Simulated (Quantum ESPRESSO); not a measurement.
# Monolayer H-MoSe2: surface electronic structure, part 2 of 2

How far below the vacuum do the levels of monolayer H-MoSe2 lie, and where along the normal do they sit?

What experiments report for this system:
- Band energy, valence band maximum at K minus that at Gamma: 0.44 eV (micro-ARPES; exfoliated monolayer, graphene cap, graphite support; 110 K; Monolayer on graphite with graphene cap; analyzer energy resolution about 50 meV). “Determination of band offsets, hybridization, and exciton binding in 2D semiconductor heterostructures”, 2017, pmc:5298850.
- Spin–orbit splitting, valence band splitting at K: 180 meV (ARPES (earlier work); monolayer MoSe2; rounded literature value quoted for comparison). Quoted in “Electronic Structure, Surface Doping, and Optical Response in Epitaxial WSe2 Thin Films”, 2016, arxiv:1603.06308.
- Spin–orbit splitting, A-B splitting at K, earlier experiment: 180 meV (angle-resolved photoemission and absorption; quoted from earlier work; literature value quoted for comparison, from another sample; combines photoemission and absorption). Quoted in “Anomalous valley polarization in monolayer MoSe2”, 2015, arxiv:1503.08631.

Quantum ESPRESSO 7.5; DFT, PBEsol, plane waves, ultrasoft GBRV pseudopotentials, scalar-relativistic (the session's first sound run).

So far, gap on the k-mesh (eV): step 2 (relaxing the atoms) 1.50; step 3 (self-consistent run) 1.50.

### Step 6. With spin–orbit coupling: self-consistent run

This step: DFT, PBEsol, plane waves, norm-conserving PseudoDojo pseudopotentials, with spin-orbit coupling (Quantum ESPRESSO 7.5).

Spin–orbit coupling splits and shifts levels of heavy atoms, so the bands are solved again with spinors.

The input, scf.in:

```
&control
  calculation = 'scf'
  prefix = 'pes'
  outdir = './tmp'
  pseudo_dir = './pp'
  tprnfor = .true.
/
&system
  ibrav = 0
  nat = 3
  ntyp = 2
  ecutwfc = 86.0
  ecutrho = 344.0
  occupations = 'smearing'
  nbnd = 62
  smearing = 'fd'
  degauss = 0.00147
  noncolin = .true.
  lspinorb = .true.
/
&electrons
  conv_thr = 1.8e-08
  mixing_beta = 0.3
  electron_maxstep = 120
  mixing_mode = 'local-TF'
/
ATOMIC_SPECIES
Se 78.9710 Se.upf
Mo 95.9500 Mo.upf
CELL_PARAMETERS angstrom
 3.292001890 0.000000000 0.000000000
 -1.646000940 2.850955940 0.000000000
 0.000000000 0.000000000 18.225536390
ATOMIC_POSITIONS crystal
Se 0.000000000 0.000000000 0.590462890
Mo 0.333333330 0.666666670 0.499942800
Se 0.000000000 0.000000000 0.409416980
K_POINTS automatic
12 12 1 0 0 0
```

Command:

```console
> OMP_NUM_THREADS=1 mpirun -n 4 pw.x -nk 4 -in scf.in > scf.out
```

Elapsed: 3.9 min, on 4 MPI ranks of Arm Neoverse V2, shared host.

This step gave:

* free energy: -8504.1799 eV
* Fermi energy: 1.560 eV
* gap on the k-mesh: 1.393 eV

### Step 7. With spin–orbit coupling: planar potential

The input, pp.in:

```
&inputpp
  prefix = 'pes'
  outdir = './tmp'
  filplot = 'v.dat'
  plot_num = 11
/
```

The input, average.in:

```
1
v.dat
1.0
400
3
3.779
```

Command:

```console
> OMP_NUM_THREADS=1 pp.x -in pp.in > pp.out
> OMP_NUM_THREADS=1 average.x < average.in > average.out
```

Wall time 1.6 s (1 MPI rank).

This step gave:

| Item | Value |
| --- | --- |
| ionisation potential, upper face | 5.321 eV |
| upper vacuum level less the lowest empty level (Kohn–Sham affinity) | 3.928 eV |
| ionisation potential, lower face | 5.321 eV |

From the valence-band maximum. The planar mean, electrostatic potential by z:

z (Å), planar mean, electrostatic potential (eV) and a bar from the least value:
```
        0        5.3 ##############################
        1        5.3 ##############################
        2        5.3 ##############################
        3        5.3 ##############################
        4        5.3 ##############################
        5        5.3 ##############################
        6        4.6 #############################
        7       -6.3 ####################
        8       -7.0 ###################
        9      -27.9 
       10       -5.2 #####################
       11      -10.9 ###############
       12        4.0 #############################
       13        5.3 ##############################
       14        5.3 ##############################
       15        5.3 ##############################
       16        5.3 ##############################
       17        5.3 ##############################
       18        5.3 ##############################
```

### Step 8. With spin–orbit coupling

The bands are solved at chosen points on the fixed potential.

The input, bands.in:

```
&control
  calculation = 'bands'
  prefix = 'pes'
  outdir = './tmp'
  pseudo_dir = './pp'
  verbosity = 'high'
/
&system
  ibrav = 0
  nat = 3
  ntyp = 2
  ecutwfc = 86.0
  ecutrho = 344.0
  occupations = 'smearing'
  nbnd = 62
  smearing = 'fd'
  degauss = 0.00147
  noncolin = .true.
  lspinorb = .true.
/
&electrons
  conv_thr = 1.8e-08
  mixing_beta = 0.3
  electron_maxstep = 120
  mixing_mode = 'local-TF'
  diago_full_acc = .true.
/
ATOMIC_SPECIES
Se 78.9710 Se.upf
Mo 95.9500 Mo.upf
CELL_PARAMETERS angstrom
 3.292001890 0.000000000 0.000000000
 -1.646000940 2.850955940 0.000000000
 0.000000000 0.000000000 18.225536390
ATOMIC_POSITIONS crystal
Se 0.000000000 0.000000000 0.590462890
Mo 0.333333330 0.666666670 0.499942800
Se 0.000000000 0.000000000 0.409416980
K_POINTS crystal
61
 0.33333333 0.33333333 0.00000000 1
 0.31666667 0.31666667 0.00000000 1
 0.30000000 0.30000000 0.00000000 1
 0.28333333 0.28333333 0.00000000 1
 0.26666667 0.26666667 0.00000000 1
 0.25000000 0.25000000 0.00000000 1
 ! [... 53 more points ...]
 0.34166667 0.31666667 0.00000000 1
 0.33333333 0.33333333 0.00000000 1
```

Command:

```console
> OMP_NUM_THREADS=1 mpirun -n 4 pw.x -nk 4 -in bands.in > bands.out
```

Wall time 6.5 min (4 MPI ranks); 26 min of CPU time.

This step gave:

| Property | Result |
| --- | --- |
| gap on the path | 1.393 eV |
| least direct gap on the path | 1.393 eV |
| valence top on path | 0 eV |

Electronic bands along the path, in eV, zero at the valence-band maximum; v1 is the highest filled band, c1 the lowest empty one:

```tsv
point	v4	v3	v2	v1	c1	c2	c3	c4
K	-2.19	-2.17	-0.19	0.00	1.39	1.42	2.55	2.57
halfway	-1.16	-0.98	-0.84	-0.77	1.59	1.59	2.16	2.18
Γ	-1.18	-1.18	-0.32	-0.32	2.71	2.71	2.98	2.98
halfway	-1.35	-1.35	-0.88	-0.88	1.81	1.81	2.24	2.24
M	-0.83	-0.83	-0.71	-0.71	1.85	1.85	2.29	2.29
halfway	-1.95	-1.93	-0.42	-0.28	1.78	1.80	2.51	2.64
K	-2.19	-2.17	-0.19	0.00	1.39	1.42	2.55	2.57
```

On this path the gap is direct, 1.39 eV, with the valence top at K and the conduction bottom at K.

### Step 9. Outcome

```
ionisation potential          : 5.41 eV
electron affinity (Kohn–Sham) : 3.91 eV
```

**Reading.** The valence top of monolayer H-MoSe2 lies 5.41 eV below the vacuum and the lowest empty level 3.91 eV without spin–orbit coupling (5.32 and 3.93 eV with it). The gap on the path is direct at K; with spin–orbit coupling it is direct at K, 1.39 eV. Against experiment, the valence top at K less that at Γ, with spin–orbit coupling, is 0.32 eV here and 0.44 eV measured (“Determination of band offsets, hybridization, and exciton binding in 2D semiconductor heterostructures”, 2017, pmc:5298850), 0.12 eV lower in the calculation. Against experiment, the spin–orbit splitting of the valence top at K is 0.19 eV here and 0.18 eV measured (quoted in “Electronic Structure, Surface Doping, and Optical Response in Epitaxial WSe2 Thin Films”, 2016, arxiv:1603.06308), alike to 0.05 eV. The in-plane lattice is the parent's, not this functional's own, and band edges are sensitive to such strain. The affinity uses the Kohn–Sham gap, which is too small, so the true affinity is lower and the true ionisation potential usually higher.

[Logs are printed without paths, hosts, clocks, repeated set-up lines and the standing remarks that a program may print on its own settings, such as how far it seeks lower states.]

[Hosts, paths, dates, database ids (printed as entryN), source tags and the programs' standing remarks are cut or masked in the printed files.]

[Maps of the electrostatic potential energy from the unnamed code leave out the sawtooth potential of an applied field or a dipole correction, so their vacuum need not be flat; work functions include it.]
